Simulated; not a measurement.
**Charge state −2 of Sc_Sn in SnO2 (P4_2/mnm)**

Wanted: the geometry of Sc_Sn at charge −2 in SnO2 (P4_2/mnm), and the states that it brings. We take a cell of 72 host atoms with 1 Sn taken out and 1 Sc put in.

Method: plane-wave PAW DFT, r2SCAN; relaxation and single points of a defect supercell at fixed charge in a uniform background.

## Step 1: The starting structure

The cell holds 72 atoms: 23 Sn, 48 O and 1 Sc. Its edges and angles: a = 9.516 Å, b = 9.516 Å, c = 9.602 Å, α = 90.0°, β = 90.0°, γ = 90.0°. It derives from SnO2 (space group P4_2/mnm). Nearest the centre at fractional (0.500, 0.500, 0.667): Sc68 at 0.00 Å, O71 at 2.06 Å, O18 at 2.06 Å, O28 at 2.07 Å, O45 at 2.07 Å, O34 at 2.07 Å, O51 at 2.07 Å, Sn62 at 3.20 Å. The cell carries charge −2.

Screening for the image-charge correction: ε∞ = (4.60, 4.60, 4.91), ε0 = (13.48, 13.48, 10.42), from a response run on this crystal (DFPT, PBEsol) at that run's own cell.

The cell's shortest repeat is 9.5 Å.

Spin is on, and the cell's moment is fixed at 1 μB.

## Step 2: Relaxing the atoms, r2SCAN

Random displacements of about 0.05 Å break the site symmetry at the start, so that the relaxation can reach a distorted minimum if there is one. Forces are taken at one point at (¼, ¼, ¼). The cell holds 2 electrons more than the neutral one, with a uniform background that keeps it neutral on the whole. The electron count is odd, so at least one spin is unpaired; this run locks the moment at 1 μB.

File qm2_M1.relax/input.yaml:

```yaml
crystal:
  lattice:
    - [9.51550307, 0.0, 0.0]
    - [0.0, 9.51550307, 0.0]
    - [0.0, 0.0, 9.60204439]
  atoms:
    - { symbol: Sn, position: [0.25, 0.25, 0.16666667] }
    - { symbol: Sn, position: [0.0, 0.0, 0.0] }
    - { symbol: O, position: [0.09702862, 0.40297138, 0.16666667] }
    - { symbol: O, position: [0.40297138, 0.09702862, 0.16666667] }
    - { symbol: O, position: [0.15297138, 0.15297138, 0.0] }
    - { symbol: O, position: [0.34702862, 0.34702862, 0.0] }
    - { symbol: Sn, position: [0.25, 0.25, 0.5] }
    - { symbol: Sn, position: [0.0, 0.0, 0.33333333] }
    - { symbol: O, position: [0.09702862, 0.40297138, 0.5] }
    - { symbol: O, position: [0.40297138, 0.09702862, 0.5] }
    - { symbol: O, position: [0.15297138, 0.15297138, 0.33333333] }
    - { symbol: O, position: [0.34702862, 0.34702862, 0.33333333] }
    - { symbol: Sn, position: [0.25, 0.25, 0.83333333] }
    - { symbol: Sn, position: [0.0, 0.0, 0.66666667] }
    - { symbol: O, position: [0.09702862, 0.40297138, 0.83333333] }
    - { symbol: O, position: [0.40297138, 0.09702862, 0.83333333] }
    - { symbol: O, position: [0.15297138, 0.15297138, 0.66666667] }
    - { symbol: O, position: [0.34702862, 0.34702862, 0.66666667] }
    - { symbol: Sn, position: [0.25, 0.75, 0.16666667] }
    - { symbol: Sn, position: [0.0, 0.5, 0.0] }
    - { symbol: O, position: [0.09702862, 0.90297138, 0.16666667] }
    - { symbol: O, position: [0.40297138, 0.59702862, 0.16666667] }
    - { symbol: O, position: [0.15297138, 0.65297138, 0.0] }
    - { symbol: O, position: [0.34702862, 0.84702862, 0.0] }
    - { symbol: Sn, position: [0.25, 0.75, 0.5] }
    - { symbol: Sn, position: [0.0, 0.5, 0.33333333] }
    - { symbol: O, position: [0.09702862, 0.90297138, 0.5] }
    - { symbol: O, position: [0.40297138, 0.59702862, 0.5] }
    - { symbol: O, position: [0.15297138, 0.65297138, 0.33333333] }
    - { symbol: O, position: [0.34702862, 0.84702862, 0.33333333] }
    - { symbol: Sn, position: [0.25, 0.75, 0.83333333] }
    - { symbol: Sn, position: [0.0, 0.5, 0.66666667] }
    - { symbol: O, position: [0.09702862, 0.90297138, 0.83333333] }
    - { symbol: O, position: [0.40297138, 0.59702862, 0.83333333] }
    - { symbol: O, position: [0.15297138, 0.65297138, 0.66666667] }
    - { symbol: O, position: [0.34702862, 0.84702862, 0.66666667] }
    - { symbol: Sn, position: [0.75, 0.25, 0.16666667] }
    - { symbol: Sn, position: [0.5, 0.0, 0.0] }
    - { symbol: O, position: [0.59702862, 0.40297138, 0.16666667] }
    - { symbol: O, position: [0.90297138, 0.09702862, 0.16666667] }
    - { symbol: O, position: [0.65297138, 0.15297138, 0.0] }
    - { symbol: O, position: [0.84702862, 0.34702862, 0.0] }
    - { symbol: Sn, position: [0.75, 0.25, 0.5] }
    - { symbol: Sn, position: [0.5, 0.0, 0.33333333] }
    - { symbol: O, position: [0.59702862, 0.40297138, 0.5] }
    - { symbol: O, position: [0.90297138, 0.09702862, 0.5] }
    - { symbol: O, position: [0.65297138, 0.15297138, 0.33333333] }
    - { symbol: O, position: [0.84702862, 0.34702862, 0.33333333] }
    - { symbol: Sn, position: [0.75, 0.25, 0.83333333] }
    - { symbol: Sn, position: [0.5, 0.0, 0.66666667] }
    - { symbol: O, position: [0.59702862, 0.40297138, 0.83333333] }
    - { symbol: O, position: [0.90297138, 0.09702862, 0.83333333] }
    - { symbol: O, position: [0.65297138, 0.15297138, 0.66666667] }
    - { symbol: O, position: [0.84702862, 0.34702862, 0.66666667] }
    - { symbol: Sn, position: [0.75, 0.75, 0.16666667] }
    - { symbol: Sn, position: [0.5, 0.5, 0.0] }
    - { symbol: O, position: [0.59702862, 0.90297138, 0.16666667] }
    - { symbol: O, position: [0.90297138, 0.59702862, 0.16666667] }
    - { symbol: O, position: [0.65297138, 0.65297138, 0.0] }
    - { symbol: O, position: [0.84702862, 0.84702862, 0.0] }
    - { symbol: Sn, position: [0.75, 0.75, 0.5] }
    - { symbol: Sn, position: [0.5, 0.5, 0.33333333] }
    - { symbol: O, position: [0.59702862, 0.90297138, 0.5] }
    - { symbol: O, position: [0.90297138, 0.59702862, 0.5] }
    - { symbol: O, position: [0.65297138, 0.65297138, 0.33333333] }
    - { symbol: O, position: [0.84702862, 0.84702862, 0.33333333] }
    - { symbol: Sn, position: [0.75, 0.75, 0.83333333] }
    - { symbol: Sc, position: [0.5, 0.5, 0.66666667], spin: 1.0 }
    - { symbol: O, position: [0.59702862, 0.90297138, 0.83333333] }
    - { symbol: O, position: [0.90297138, 0.59702862, 0.83333333] }
    - { symbol: O, position: [0.65297138, 0.65297138, 0.66666667] }
    - { symbol: O, position: [0.84702862, 0.84702862, 0.66666667] }
  host:
    repeats: [2, 2, 3]
    atoms:
      - { symbol: Sn, position: [0.5, 0.5, 0.5] }
      - { symbol: Sn, position: [0.0, 0.0, 0.0] }
      - { symbol: O, position: [0.19405723, 0.80594277, 0.5] }
      - { symbol: O, position: [0.80594277, 0.19405723, 0.5] }
      - { symbol: O, position: [0.30594277, 0.30594277, 0.0] }
      - { symbol: O, position: [0.69405723, 0.69405723, 0.0] }
total_charge: -2
basis:
  ecutwfc: 500
  xc_grid: 2
hamiltonian:
  xc: r2scan
  pseudopotentials: { kind: paw, paw: { folder: soft_1 } }
kpoints:
  mp_grid: { grid: [1, 1, 1], shift: [0.25, 0.25, 0.25] }
magnetization:
  spin_polarized: true
  initial_magnetization: 1
  spin_locking: { lock_magnetization: hard }
scf:
  occupations: { method: fixed }
  max_iter: 100
output:
  forces: true
  charged_corrections:
    epsilon: [4.6, 4.6, 4.91]
    static_epsilon: [13.48, 13.48, 10.42]
    defect_position: [0.5, 0.5, 0.666667]
relax:
  f_tol: 0.02
  max_steps: 80
  random_displacement: { amplitude: 0.05, seed: 7540 }
checkpoint:
  write: "../qm2_M1.relax.run"
  compress: false
  write_wavefunctions: true
  write_every: 100000
```

Launch:

```bash
$ dft run input.yaml --threads 4 --pin off --max-ram 15073MiB --backend cpu --events-out ev --progress --plain --runs-dir out
```

Numbers of over 12 decimals in the logs are rounded to 6 here.

What it wrote:

```text
[... repeated set-up lines and file paths are left out, and long positions are rounded to six places ...]
Warning: This run holds its total moment fixed (magnetization.spin_locking.lock_magnetization: hard) and mixes its density by anderson or broyden (scf.mixing.algorithm, typed or taken by auto). [...]
Engine: dft, aarch64-unknown-linux-gnu
Pseudopotentials: kind: paw
Pseudopotential: Sn, paw, valence charge 14, recommended cutoff 500 eV (meta_gga), soft_1/Sn.paw
Pseudopotential: O, paw, valence charge 6, recommended cutoff 500 eV (meta_gga), soft_1/O.paw
Pseudopotential: Sc, paw, valence charge 11, recommended cutoff 500 eV (meta_gga), soft_1/Sc.paw
Functional definition: r2SCAN
  parameter k0 = 0.174
  parameter k1 = 0.065
  parameter a1 = 4.9479
  exchange = r2scan_x(k0 = k0, k1 = k1, a1 = a1)
  correlation = r2scan_c
Crystal: 72 atoms, lattice volume = 869.415 Å³
Basis set: ecut = 500 eV, 22119 PW (Γ), exchange–correlation on 144×144×144 points (8 copies of the dense FFT grid, shifted against one another)
Bands: 384, of which v1, the nominal top of the filled ones, is band 312 counted from 1 (311 counted from 0)
Symmetry: 1 space group operations
k-points: 1
Non-local potential: Sn, projectors of the file, l = 0: 2, l = 1: 2, l = 2: 2, l = 3: 1
Non-local potential: O, projectors of the file, l = 0: 2, l = 1: 2, l = 2: 1
Non-local potential: Sc, projectors of the file, l = 0: 3, l = 1: 2, l = 2: 3, l = 3: 1
PAW form: soft (Blöchl's): semilocal exchange-correlation on the pseudo side does not see the compensation charge
PAW frozen core: Sn, regenerated for the run's functional (the file was generated under x = pbe(κ = 0.804, μ = 0.219515), c = pbe(β = 0.066725))
PAW frozen core: O, regenerated for the run's functional (the file was generated under x = pbe(κ = 0.804, μ = 0.219515), c = pbe(β = 0.066725))
PAW frozen core: Sc, regenerated for the run's functional (the file was generated under x = pbe(κ = 0.804, μ = 0.219515), c = pbe(β = 0.066725))
PAW one-centre angular grid: Sn, 590 points (default); XC on 160 Gauss nodes
PAW one-centre angular grid: O, 302 points (default); XC on 160 Gauss nodes
PAW one-centre angular grid: Sc, 590 points (default); XC on 224 Gauss nodes
Initial density: superposition of atomic densities (chi_scale 0.1, normalization cell, long waves kept (reshape's long-wave potential 0.06 eV rms))
Starting moments: Σ|m| = 1 μB on 1 of 72 sites
Initial wavefunctions: pseudopotential atomic-orbital guess
Functional: x = r2scan, c = r2scan; τ floored in thin density (d = 2e-4 eV/Å³)
SCF iter   1: F=—  HF=-168314.694563 eV  |F-HF|=—  |Δ(HF+E_count)|=         —  Δρ=4.05e-2 (↑3.91e-2 ↓4.05e-2)  dr2=4.89e1  dr2_τ=1.54e0  dr2_m=5.25e-1  M=1.000 μB ∫|m|=1.134 μB  β_m=1.20  ethr=3.10e-3  ⟨swp⟩=4.0  Hψ=2454  notcnv=0  defer=137
preconditioner: auto → Resta (q_TF=auto, 2.581 Å⁻¹)  ε∞=3.3  [insulator: Δε(μ)=0.432 eV  Ē_g=20.528 eV  n_scr=250 (ndim 8)  ℏωp=31.3 eV  f_vac=0.000  ε∞_Penn≈3.3]
spin=Collinear: Resta preconditioning applied to the charge; magnetization (m = ρ↑ − ρ↓) channel mixes plain (no charge-response kernel on spin).
SCF iter   2: F=—  HF=-168311.575186 eV  |F-HF|=—  |Δ(HF+E_count)|=    3.12e0  Δρ=2.59e-2 (↑2.59e-2 ↓2.57e-2)  dr2=1.89e1  dr2_τ=1.20e-1  dr2_m=8.27e-3  M=1.000 μB ∫|m|=1.102 μB  β_m=1.20  ethr=3.10e-3  ⟨swp⟩=3.0  Hψ=1348  notcnv=0  defer=135  κ⁻¹=1.0e0(r=1)
SCF iter   3: F=—  HF=-168312.107423 eV  |F-HF|=—  |Δ(HF+E_count)|=   5.32e-1  Δρ=1.34e-2 (↑1.34e-2 ↓1.34e-2)  dr2=3.26e0  dr2_τ=4.53e-2  dr2_m=1.68e-2  M=1.000 μB ∫|m|=1.091 μB  β_m=1.20  ethr=3.04e-3  ⟨swp⟩=2.5  Hψ=1661  notcnv=0  defer=139  κ⁻¹=1.1e-1(r=2)
SCF iter   4: F=—  HF=-168312.475545 eV  |F-HF|=—  |Δ(HF+E_count)|=   3.68e-1  Δρ=7.18e-3 (↑7.04e-3 ↓7.18e-3)  dr2=7.33e-1  dr2_τ=1.81e-2  dr2_m=3.51e-3  M=1.000 μB ∫|m|=1.096 μB  β_m=1.20  ethr=5.23e-4  ⟨swp⟩=2.5  Hψ=1011  notcnv=0  defer=140  κ⁻¹=1.7e-2(r=3)
SCF iter   5: F=—  HF=-168312.616126 eV  |F-HF|=—  |Δ(HF+E_count)|=   1.41e-1  Δρ=1.70e-3 (↑1.70e-3 ↓1.54e-3)  dr2=5.57e-2  dr2_τ=1.17e-3  dr2_m=1.28e-3  M=1.000 μB ∫|m|=1.085 μB  β_m=1.20  ethr=1.18e-4  ⟨swp⟩=2.5  Hψ=1154  notcnv=0  defer=140  κ⁻¹=2.3e-3(r=4)
SCF iter   6: F=—  HF=-168312.634873 eV  |F-HF|=—  |Δ(HF+E_count)|=   1.87e-2  Δρ=8.88e-4 (↑8.80e-4 ↓8.88e-4)  dr2=1.64e-2  dr2_τ=3.70e-4  dr2_m=9.42e-5  M=1.000 μB ∫|m|=1.083 μB  β_m=1.20  ethr=8.94e-6  ⟨swp⟩=2.0  Hψ=1257  notcnv=0  defer=141  κ⁻¹=5.5e-4(r=5)
SCF iter   7: F=—  HF=-168312.643092 eV  |F-HF|=—  |Δ(HF+E_count)|=   8.22e-3  Δρ=3.74e-4 (↑3.73e-4 ↓3.74e-4)  dr2=2.29e-3  dr2_τ=6.29e-5  dr2_m=3.89e-6  M=1.000 μB ∫|m|=1.082 μB  β_m=1.20  ethr=2.63e-6  ⟨swp⟩=2.0  Hψ=1258  notcnv=0  defer=141  κ⁻¹=3.4e-5(r=6)
SCF iter   8: F=—  HF=-168312.645500 eV  |F-HF|=—  |Δ(HF+E_count)|=   2.41e-3  Δρ=1.54e-4 (↑1.52e-4 ↓1.54e-4)  dr2=4.37e-4  dr2_τ=1.05e-5  dr2_m=3.70e-6  M=1.000 μB ∫|m|=1.083 μB  β_m=1.20  ethr=3.67e-7  ⟨swp⟩=2.0  Hψ=1064  notcnv=0  defer=137  κ⁻¹=9.3e-6(r=7)
SCF iter   9: F=—  HF=-168312.645641 eV  |F-HF|=—  |Δ(HF+E_count)|=   1.41e-4  Δρ=6.40e-5 (↑6.32e-5 ↓6.40e-5)  dr2=1.01e-4  dr2_τ=1.55e-6  dr2_m=5.59e-7  M=1.000 μB ∫|m|=1.082 μB  β_m=1.20  ethr=7.01e-8  ⟨swp⟩=2.0  Hψ=1253  notcnv=0  defer=139  κ⁻¹=3.3e-6(r=8)
[...]
NSCF: frozen V_eff on 1 k-points
the band table was solved once a step of the walk had ended and its energy, with any forces and stress, was formed, with the checks that follow a solve (3348 applications of the Hamiltonian). They found nothing against the state; [...]
iter 1 solved again at ethr=1.35e-11 eV; its pass at ethr=3.10e-3 eV (dr2=8.43e-8 eV) is discarded
SCF iter   1: F=—  HF=-168314.806299 eV  |F-HF|=—  |Δ(HF+E_count)|=         —  Δρ=2.15e-6 (↑2.13e-6 ↓2.15e-6)  dr2=8.41e-8  dr2_τ=1.88e-9  dr2_m=1.91e-10  M=1.000 μB ∫|m|=1.077 μB  β_m=1.20  ethr=1.35e-11  ⟨swp⟩=1.0  Hψ=2134  notcnv=0
SCF iter   2: F=-168314.806300 eV  HF=-168314.806300 eV  |F-HF|=6.59e-8  |Δ(HF+E_count)|=   6.31e-8  Δρ=1.63e-6 (↑1.63e-6 ↓1.62e-6)  dr2=5.14e-8  dr2_τ=1.00e-9  dr2_m=6.97e-12  M=1.000 μB ∫|m|=1.077 μB  ethr=1.35e-11  ⟨swp⟩=3.0  Hψ=1565  notcnv=0
SCF 5 converged in 2 iterations: F = -168314.806300 eV  dr2 = 5.14e-8
NSCF: frozen V_eff on 1 k-points
the band table was solved once a step of the walk had ended and its energy, with any forces and stress, was formed, with the checks that follow a solve (2436 applications of the Hamiltonian). They found nothing against the state; [...]
SCF converged after 2 iterations
Stability not checked: this state was not tested for a lower state beside it, because the mixer in use, unlike msr1, does not test its closes by its own steps (another_mixer; see scf.mixing.algorithm and scf.lower_state_search)
Magnetization: 1.0000 μB (312.0000 up, 311.0000 down)
Absolute magnetization: 1.0599 μB (∫|ρ↑−ρ↓|, with the PAW one-centre terms)
Spin contamination: 0.0002 ħ² per cell (⟨S²⟩ above its minimum at these occupations)
Per-site moments (μB) at R_I (Å): [(0.00930283, 0.848323), (0.0092384, 0.848930), (0.00664782, 0.848323), [... 69 left out ...]
Free energy (F): -168314.806300 eV
Harris-Foulkes:  -168314.806300 eV  (|F-HF|=6.59e-8)
Internal energy: -168314.806300 eV  (E = F + TS)
E sigma→0 (E₀):  -168314.806300 eV
Fermi energy:    11.773622 (↑ 11.773622, ↓ 8.741510) eV
--- Per-component energies (eV) ---
  E_band       = -2031.933332
  E_kinetic    = 12332.683264
  E_local      = -38252.766135  (includes V_loc(G=0)·N_el)
  E_nonlocal   = 5975.005318
  E_hartree    = 17319.141314
  E_xc         = -6149.268640
  E_vxc        = -6981.080156  (∫ρ·V_xc dr)
  E_paw        = -110119.036058  (= ΣΔE_a)
  E_vpaw       = -10182.633167  (= ΣTr[D̂ρ^β])
  E_aug_tail   = 0.014617  (compensation charges beyond the density's cutoff)
  E_vtau       = 438.559787  (kinetic-family band-sum trace: ∫τ·v_τ [+ j·A + Jᵃ·Aᵃ] dr)
  E_ewald      = -49435.720702
  E_core_change = 15.140722  (= ΣΔE_core)
  E_smearing   = -0.000000  (= −TS)
  E_closure    = -0.000000  (closes the sum)
  E_deformation_potential = -35.245311  (in the stress; not in F)
  Σ components = -168314.806300   (vs F -168314.806300, Δ=0.00e0)
--- Forces (eV/Å), atoms counted from 1 ---
  atom   1  Sn    -0.00070147    -0.00517568    -0.00283691
  atom   2  Sn    -0.00158523    -0.00071070    -0.00048187
  [... 15 atoms left out ...]
  atom  18  O     -0.00028922     0.00011191    -0.00418314
  [... 9 atoms left out ...]
  atom  28  O     -0.00109197    -0.00042849    -0.00466319
  [... 5 atoms left out ...]
  atom  34  O     -0.00087215    -0.00316635     0.00082111
  [... 10 atoms left out ...]
  atom  45  O     -0.00334286     0.00323213     0.00141826
  [... 5 atoms left out ...]
  atom  51  O     -0.00132168    -0.00133321     0.00261092
  [... 1 atom left out ...]
  atom  53  O      0.00130508     0.00202288     0.00751932
  [... 2 atoms left out ...]
  atom  56  Sn     0.00324876     0.00107622     0.00005541
  [... 5 atoms left out ...]
  atom  62  Sn     0.00411867     0.00074170     0.00160602
  [... 5 atoms left out ...]
  atom  68  Sc     0.00671390    -0.00449234     0.00033723
  [... 2 atoms left out ...]
  atom  71  O      0.00189601     0.00068838     0.00094379
  [... 1 atom left out ...]
  max |Σ_I F_I| component: 8.80e-4 eV/Å
--- Charged-cell corrections in eV (Makov–Payne, q = -2.000 e, ε = [13.480, 13.480, 10.420]) ---
  F (periodic)     = -168314.806300  (uncorrected; the corrections below are reported, never added to it)
  E_corr1          = +0.687518  (monopole, q²α_M/2ε̄L, of the cell on which ε is isotropic)
  F Makov-Payne    = -168314.118782  (F + E_corr1; no measured alignment; for a localised charge, not one spread in a band: unchecked)
  no potential alignment in this run, which stands beside a crystal: run the host's input off dft write-host-input, and read the two finished runs by dft place-levels (neither reads a slab, a wire or a sheet, whose cell leaves a vacuum)
--- Band table (eV) ---
  k-point 0 ↑: bands = ["-40.0867", "-17.9062", "-17.8288", "-17.8011", [... 376 left out ...] "20.5217", "20.7446", "20.7702", "20.7975"]
  k-point 0 ↓: bands = ["-40.0861", "-17.9051", "-17.8284", "-17.8000", [... 376 left out ...] "20.5691", "20.7869", "20.8128", "20.8356"]
--- Relaxed structure (4 steps of the walk, 4 accepted, 0 SCFs on fresh bases) ---
  F+E_penalty+E_count = -168314.80629960 eV   max|allowed force component| = 8.573e-3 eV/Å
  atoms:
    - { symbol: Sn, position: [0.249826, 0.250369, 0.166511] }
    - { symbol: Sn, position: [-7.847979866101568e-5, 0.000371, -0.000573] }
    [... 15 atoms left out ...]
    - { symbol: O, position: [0.344866, 0.345469, 0.666659] }
    [... 9 atoms left out ...]
    - { symbol: O, position: [0.401598, 0.598713, 0.496538] }
    [... 5 atoms left out ...]
    - { symbol: O, position: [0.401629, 0.598757, 0.836605] }
    [... 10 atoms left out ...]
    - { symbol: O, position: [0.598161, 0.402066, 0.496506] }
    [... 5 atoms left out ...]
    - { symbol: O, position: [0.598174, 0.402099, 0.836541] }
    [... 1 atom left out ...]
    - { symbol: O, position: [0.653101, 0.152340, 0.666352] }
    [... 2 atoms left out ...]
    - { symbol: Sn, position: [0.499900, 0.500371, -0.001728] }
    [... 5 atoms left out ...]
    - { symbol: Sn, position: [0.499865, 0.500398, 0.334812] }
    [... 5 atoms left out ...]
    - { symbol: Sc, position: [0.499825, 0.500466, 0.666546] }
    [... 2 atoms left out ...]
    - { symbol: O, position: [0.654869, 0.655374, 0.666491] }
    [... 1 atom left out ...]
```

Elapsed: 5.4 min, on 4 threads of Arm Neoverse V1, shared host; peak memory 4.9 GiB; 21 min of CPU time.

Step by step:

```tsv
step	energy less that of the first step (eV)	largest force component (eV/Å)
1	0.0000	2.8745
2	-1.8489	0.9707
3	-2.1596	0.0514
4	-2.1606	0.0086
```

The atoms that moved most (Å, from the sites as typed, ahead of the random displacement, the mean shift of all atoms taken out):

```tsv
atom	dx	dy	dz	length
O34	-0.012	0.013	0.032	0.037
O45	0.012	-0.012	-0.032	0.037
O28	-0.012	0.012	-0.032	0.036
O51	0.012	-0.012	0.032	0.036
O71	0.019	0.019	-0.001	0.027
O18	-0.020	-0.019	0.001	0.027
O47	0.009	-0.019	-0.009	0.023
O24	-0.008	0.019	0.009	0.023
```

The largest force component ends at 0.0086 eV/Å, within the tolerance of 0.02 eV/Å. The energy fell by 2.16 eV, counted from the randomly displaced start.

Neighbours of Sc68 at the end:

```tsv
atom	distance (Å)
O71	2.086
O18	2.086
O28	2.101
O34	2.101
O51	2.101
O45	2.102
Sn56	3.185
Sn62	3.185
```

(Continued in part 2 of 2.)

[Logs are printed without paths, hosts, clocks, repeated set-up lines and the standing remarks that a program may print on its own settings, such as how far it seeks lower states.]

[Hosts, paths, dates, database ids (printed as entryN), source tags and the programs' standing remarks are cut or masked in the printed files.]

[A defect's name tells the site on which it was built; relaxed atoms can leave that site.]

[For some hosts the program warned that the k-mesh of the response run may be too coarse for force constants and the static dielectric constant; such warnings are not shown here.]
